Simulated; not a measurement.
# Cl_O in SiO2 (P3_221), charge +1, part 2 of 3

Aim: the structure, spin and electronic states of Cl_O in SiO2 (P3_221) with charge +1. The model is a cell of 72 host atoms with 1 O taken out and 1 Cl put in.

Plane-wave PAW DFT, PBEsol; relaxation and single points of a defect supercell at fixed charge in a uniform background.

So far: Set-up; Relaxing the atoms, PBEsol.

**3. Single point on the relaxed structure**

Level of this step: plane-wave PAW DFT, PBEsol; single point of a charged defect supercell on the structure relaxed with PBEsol; PAW set soft_1.

Defect states can disperse in a cell of this size, so the energy is taken again at a 2×2×2 shifted mesh, on the relaxed structure. This run also reports how far each state near the gap is spread.

The sampling is now a 2×2×2 shifted mesh.

The input, qp1.point/input.yaml:

```yaml
crystal:
  checkpoint: "../qp1.relax.run"
  host: checkpoint
total_charge: 1
basis:
  ecutwfc: 420
  xc_grid: 2
hamiltonian:
  xc: pbesol
  pseudopotentials: { kind: paw, paw: { folder: soft_1 }, xc_functional: pbe }
kpoints:
  mp_grid: { grid: [2, 2, 2], shift: [0.5, 0.5, 0.5] }
scf:
  occupations: { method: fermi_dirac, width: 0.01 }
  max_iter: 80
output:
  forces: true
  eigenvalues: true
  charged_corrections:
    epsilon: [2.49, 2.49, 2.52]
    static_epsilon: [4.63, 4.63, 4.85]
    defect_position: [0.293754, 0.427321, 0.440657]
  eigenstates: { localisation: true }
  populations: true
  band_densities: [{ bands: [v1, v1] }, { bands: [c1, c1] }]
  write_density: true
  write_potential: true
  volumetric_format: npy
  elf: true
checkpoint:
  read: "../qp1.relax.run"
  write: "../qp1.point.run"
  compress: false
  write_wavefunctions: false
  write_every: 100000
```

Launch:

```bash
$ dft run input.yaml --threads 4 --pin off --max-ram 7536MiB --backend cpu --events-out ev --progress --plain --runs-dir out
```

Numbers of over 12 decimals in the logs are rounded to 6 here.

The log of the run:

```text
[...]
crystal.checkpoint: the structure is that of <dir>, a `relax` run, at its step 8: its result, under pbesol at a charge of 1 e; 72 atoms read, 0 with a starting moment; crystal.structure_sha256 for this input is
[...]
Crystal: 72 atoms, lattice volume = 923.038 Å³
Basis set: ecut = 420 eV, 18049 PW (Γ), exchange–correlation on 144×144×150 points (8 copies of the dense FFT grid, shifted against one another)
Bands: 264, of which v1, the nominal top of the filled ones, is band 192 counted from 1 (191 counted from 0)
Symmetry: 1 space group operations
[...]
k-points: 4 of 8 (time reversal used)
[...]
Stability of the state it starts from, as read at its close in the unpolarized treatment: not read negative (Ritz values of 1 − χ₀K, real part plus size of imaginary part, from 1.0 to 1.3, by its mixing steps under no symmetry)
[...]
iter 1 solved again at ethr=6.30e-7 eV; its pass at ethr=3.10e-3 eV (dr2=2.42e-3 eV) is discarded
[...]
SCF iter   4: F=-42422.856771 eV  HF=-42422.856771 eV  |F-HF|=2.28e-8  |Δ(HF+E_count)|=   1.91e-7  Δρ=2.34e-6  dr2=5.51e-8  ethr=2.60e-11  ⟨swp⟩=11.8  Hψ=9092  notcnv=0
SCF 1 converged in 4 iterations: F = -42422.856771 eV  dr2 = 5.51e-8
[...]
SCF converged after 4 iterations
Free energy (F): -42422.856771 eV
[...]
Internal energy: -42422.856771 eV  (E = F + TS)
E sigma→0 (E₀):  -42422.856771 eV
Fermi energy:    5.374125 eV
[...]
--- Forces (eV/Å), atoms counted from 1 ---
  atom   1  Si    -0.00345058    -0.00838061    -0.00170450
  atom   2  Si    -0.00039885    -0.00166472    -0.00170786
  [... 1 atom left out ...]
  atom   4  O     -0.00503536     0.01036024     0.00277036
  atom   5  Cl    -0.00101568     0.00896136    -0.00382945
  [... 1 atom left out ...]
  atom   7  O      0.00145398    -0.00475387     0.00275273
  [... 3 atoms left out ...]
  atom  11  Si    -0.00551216    -0.00514682     0.00280985
  [... 3 atoms left out ...]
  atom  15  O      0.00764179     0.00102802    -0.00598625
  [... 1 atom left out ...]
  atom  17  O     -0.00748789    -0.00403030    -0.00053391
  [... 3 atoms left out ...]
  atom  21  Si    -0.00736640    -0.00768015     0.00450226
  [... 3 atoms left out ...]
  atom  25  O     -0.00079171    -0.00423992     0.00354814
  [... 1 atom left out ...]
  atom  27  O      0.00628686     0.00624438    -0.01010552
  [... 8 atoms left out ...]
  atom  36  O      0.00848863     0.00188128     0.00055490
  [... 36 atoms left out ...]
  max |Σ_I F_I| component: 9.38e-5 eV/Å
[...]
F Makov-Payne    = n/a  (the rows are of the electrons' constant alone; dft place-levels tells what screens the charge)
[...]
--- Band table (eV) ---
[...]
[... further k-points left out ...]
--- Löwdin populations: 72 sites ---
  site symbol       q [e]
     0     Si      2.2872
     1     Si      2.2901
  [... 1 atom left out ...]
     3      O      6.7147
     4     Cl      6.9908
  [... 1 atom left out ...]
     6      O      6.7157
  [... 3 atoms left out ...]
    10     Si      2.3886
  [... 3 atoms left out ...]
    14      O      6.7177
  [... 1 atom left out ...]
    16      O      6.7304
  [... 3 atoms left out ...]
    20     Si      2.3875
  [... 3 atoms left out ...]
    24      O      6.7188
  [... 1 atom left out ...]
    26      O      6.7228
  [... 8 atoms left out ...]
    35      O      6.7436
  [... 36 atoms left out ...]
  spilling = 0.013794 (of n_electrons = 384.000000)
--- Band densities, each state counted as filled ---
  window                                       electrons  max residual (eV)  cut levels
  bands: [v1, v1]                               2.000000             1.6e-9           0
  bands: [c1, c1]                               2.000000             1.1e-4           0
```

It took 81 s on 4 threads of Arm Neoverse V1, shared host; peak memory 4.3 GiB; 5.3 min of CPU time.

Reading the cycles: dr2 is the Hartree energy of the density residual (eV), the measure of convergence; HF is the Harris–Foulkes estimate of the energy, which meets the free energy F at convergence.

Under PBEsol at a 2×2×2 shifted mesh the largest force component on this structure is 0.01 eV/Å.

From eigenstates.tsv, first k-point; energies on the run's zero. The participation number counts the atoms that a state is spread over, of 72; bands count from 0.

| spin | band | energy (eV) | occupation | participation | largest share on | share |
| --- | --- | --- | --- | --- | --- | --- |
| both | 186 | 2.249 | 2.00 | 38.2 | O70 | 0.05 |
| both | 187 | 2.290 | 2.00 | 34.3 | O41 | 0.06 |
| both | 188 | 2.333 | 2.00 | 33.3 | O26 | 0.06 |
| both | 189 | 2.351 | 2.00 | 33.4 | O14 | 0.06 |
| both | 190 | 2.394 | 2.00 | 36.3 | O72 | 0.05 |
| both | 191 | 2.402 | 2.00 | 24.8 | O52 | 0.08 |
| both | 192 | 8.613 | 0.00 | 18.0 | Cl5 | 0.13 |
| both | 193 | 8.992 | 0.00 | 7.3 | Cl5 | 0.28 |
| both | 194 | 9.226 | 0.00 | 30.2 | Cl5 | 0.10 |
| both | 195 | 9.554 | 0.00 | 45.5 | Si11 | 0.06 |
| both | 196 | 9.670 | 0.00 | 39.2 | Cl5 | 0.07 |

Under PBEsol at the first k-point of a 2×2×2 shifted mesh, the highest filled state is spread over 25 of 72 atoms, and the lowest empty one, 6.21 eV above it, is spread over 18 of 72 atoms.

Löwdin populations of the atoms near the centre, and their excess over far atoms of the same element, which can also hold differences between inequivalent host sites (the log counts sites from 0):

| atom | distance from the centre (Å) | electrons | excess |
| --- | --- | --- | --- |
| Cl5 | 0.54 | 6.991 | - |
| Si11 | 1.94 | 2.389 | 0.097 |
| Si21 | 1.98 | 2.388 | 0.096 |
| O4 | 2.66 | 6.715 | -0.021 |
| O7 | 2.68 | 6.716 | -0.020 |
| O15 | 2.72 | 6.718 | -0.018 |
| O25 | 2.77 | 6.719 | -0.017 |
| O17 | 2.87 | 6.730 | -0.006 |

Smooth density of the highest filled band in the bc plane at fractional x = 0.294, through the centre, with atoms of Si and O within 0.45 Å of it.

Values in units of 1e-2 Å⁻³, 13 rows by 16 columns, each cell a mean:
```
0.2 0.0 0.1 0.1 0.0 0.0 1.1 1.8 0.1 0.0 0.1 0.0 0.0 0.1 1.2 3.1
0.0 0.0 0.3 0.3 0.0 0.0 0.4 0.3 0.0 0.0 0.2 0.2 0.1 0.0 0.1 0.1
0.1 0.1 0.0 0.0 0.0 0.0 0.0 0.0 0.0 0.1 0.0 0.0 0.0 0.0 0.0 0.0
0.5 0.2 0.0 0.0 0.0 0.0 0.0 0.1 0.9 1.0 0.1 0.0 0.0 0.0 0.0 0.1
0.1 0.1 0.0 0.0 0.0 0.0 0.0 0.1 0.3 0.3 0.1 0.0 0.0 0.0 0.0 0.0
0.0 0.0 0.0 0.0 0.0 0.0 0.0 0.0 0.0 0.0 0.0 0.1 0.0 0.0 0.0 0.0
0.0 0.0 0.0 0.0 0.0 0.0 0.0 0.1 0.0 0.0 0.0 0.0 0.0 0.0 0.1 0.2
0.0 0.0 0.0 0.0 0.0 0.0 0.0 0.0 0.0 0.0 0.0 0.0 0.0 0.0 0.3 0.4
0.0 0.0 0.0 0.0 0.0 0.0 0.0 0.0 0.0 0.0 0.0 0.0 0.0 0.0 0.0 0.0
0.2 0.4 0.1 0.0 0.0 0.0 0.0 0.0 0.0 0.0 0.0 0.0 0.0 0.0 0.0 0.0
0.4 0.5 0.1 0.0 0.0 0.0 0.0 0.0 0.0 0.1 0.0 0.0 0.0 0.0 0.0 0.1
0.0 0.0 0.0 0.0 0.0 0.0 0.0 0.0 0.0 0.0 0.0 0.0 0.0 0.0 0.0 0.0
0.1 0.0 0.0 0.1 0.0 0.0 0.1 0.1 0.0 0.0 0.0 0.0 0.0 0.0 0.1 0.4
```
Columns run along b (9.9 Å), rows up along c (10.9 Å). Atoms in or near the plane, at fractional coordinates: Si at (0.27, 0.00), Si at (0.23, 0.51), O at (0.43, 0.94), Si at (0.77, 0.00), O at (0.93, 0.44), Si at (0.77, 0.50), O at (0.93, 0.95).

Smooth density of the lowest empty band in the bc plane at fractional x = 0.294, through the centre, with atoms of Si and O within 0.45 Å of it.

Ten steps, logarithmic in the rise over the least value, from '_' (0.00 Å⁻³) to '@' (0.16 Å⁻³), each cell a mean:
```
________________..____--==--______________....____----::
________________..____--==--________________..____::--::
__....________________....____....______________________
......____________________........__________________....
____....________............__________________..........
________..................____________..............____
________................______..______............______
______..::::::::::::::....____________..............____
......::::::::::------::..__________________............
..::::::::::--==++**++--..__________________............
..::----------++##%%**--......______..........::::......
..::::--======**%%%%**--****==____................______
__..::::::--++##%%##==##@@@@++..::::....::::::....====--
....::..__..--****==++@@@@%%--++++--..__..::--..::****==
..::::......__::::__==####==**%%##++::..__..::..__::--..
::::::::____________..::::++%%%%%%**--..__........__....
......::....__________..--********++==::....::::::::::..
__..____..............::----::----::::::::::::........__
..::..____................__::**++::..::::::........____
__________....____........____::::..................____
__________________..................................____
__________________............::::::................____
______........__........__......::::..............______
______........____..__________............____..________
```
Columns run along b (9.9 Å), rows up along c (10.9 Å). Atoms in or near the plane, at fractional coordinates: Si at (0.27, 0.00), Si at (0.23, 0.51), O at (0.43, 0.94), Si at (0.77, 0.00), O at (0.93, 0.44), Si at (0.77, 0.50), O at (0.93, 0.95).

Electrostatic potential energy in the bc plane at fractional x = 0.294, through the centre, with atoms of Si and O within 0.45 Å of it. With pseudopotentials it is smooth inside the atoms' cores, unlike the true potential.

Ten even steps from '_' (-32 eV) to '@' (10 eV), each cell a mean:
```
##@@@@@@%%##::....__--____..%%@@@@@@%%##--____..--______
**##%%%%%%##**==--++==______**%%%%%%%%##**++==****..__..
----++####**##%%%%%%%%++--------++######%%%%%%%%@@##++++
____::**%%%%@@@@@@@@@@@@##--____..**%%%%@@@@@@@@@@@@##--
....==##@@@@@@@@@@@@@@@@##==..__::**%%@@@@@@@@@@@@@@##++
++++##%%@@@@@@@@@@@@@@@@%%##++==**%%@@@@@@@@@@@@@@@@%%##
**##%%@@@@@@@@@@@@@@@@@@@@@@**==**@@@@@@@@@@@@@@@@@@@@%%
@@@@@@@@@@@@@@@@@@@@@@@@@@@@@@%%@@@@@@@@@@@@@@@@@@@@@@@@
@@@@@@@@@@@@@@@@@@@@@@@@@@@@@@@@@@@@@@@@@@@@@@@@@@@@@@@@
@@@@@@@@%%##****##%%@@@@@@@@@@@@@@@@@@@@%%####%%%%@@@@@@
@@@@@@@@##==..__..**%%%%@@@@@@@@@@@@@@%%++::..::**%%@@@@
@@@@@@%%##....::__==##**++**%%@@@@@@%%**::..::__==**##%%
%%@@@@%%##==..__..++++..__..**%%@@@@%%##--__..__--..__::
**%%%%%%%%##**++**##**..__..++%%%%@@%%%%**++==**==______
====**%%%%%%%%%%@@%%%%**==++******##%%%%%%%%%%%%%%++::--
____--##%%@@@@@@@@@@@@%%%%**==::::++%%%%@@@@@@@@@@%%##--
..__--##%%@@@@@@@@@@@@@@%%**--__..==##@@@@@@@@@@@@%%##==
==--**%%@@@@@@@@@@@@@@@@@@##++----**%%@@@@@@@@@@@@@@%%##
++--**@@@@@@@@@@@@@@@@@@@@%%++..::##@@@@@@@@@@@@@@@@@@%%
%%##%%@@@@@@@@@@@@@@@@@@@@@@##==++%%@@@@@@@@@@@@@@@@@@@@
@@@@@@@@@@@@@@@@@@@@@@@@@@@@@@@@@@@@@@@@@@@@@@@@@@@@@@@@
@@@@@@@@@@@@%%####%%%%@@@@@@@@@@@@@@@@@@%%######%%@@@@@@
@@@@@@@@@@%%++::..--##%%@@@@@@@@@@@@@@##==::..--##%%@@@@
@@@@@@@@%%**....::__==####%%@@@@@@@@%%**....::__==**++##
```
Columns run along b (9.9 Å; values clipped at the 3rd and 97th percentile), rows up along c (10.9 Å). Atoms in or near the plane, at fractional coordinates: Si at (0.27, 0.00), Si at (0.23, 0.51), O at (0.43, 0.94), Si at (0.77, 0.00), O at (0.93, 0.44), Si at (0.77, 0.50), O at (0.93, 0.95).

(Part 2 of 3 ends here.)

[Logs are printed without paths, hosts, clocks, repeated set-up lines and the standing remarks that a program may print on its own settings, such as how far it seeks lower states.]

[Hosts, paths, dates, database ids (printed as entryN), source tags and the programs' standing remarks are cut or masked in the printed files.]

[A defect's name tells the site on which it was built; relaxed atoms can leave that site.]

[For some hosts the program warned that the k-mesh of the response run may be too coarse for force constants and the static dielectric constant; such warnings are not shown here.]
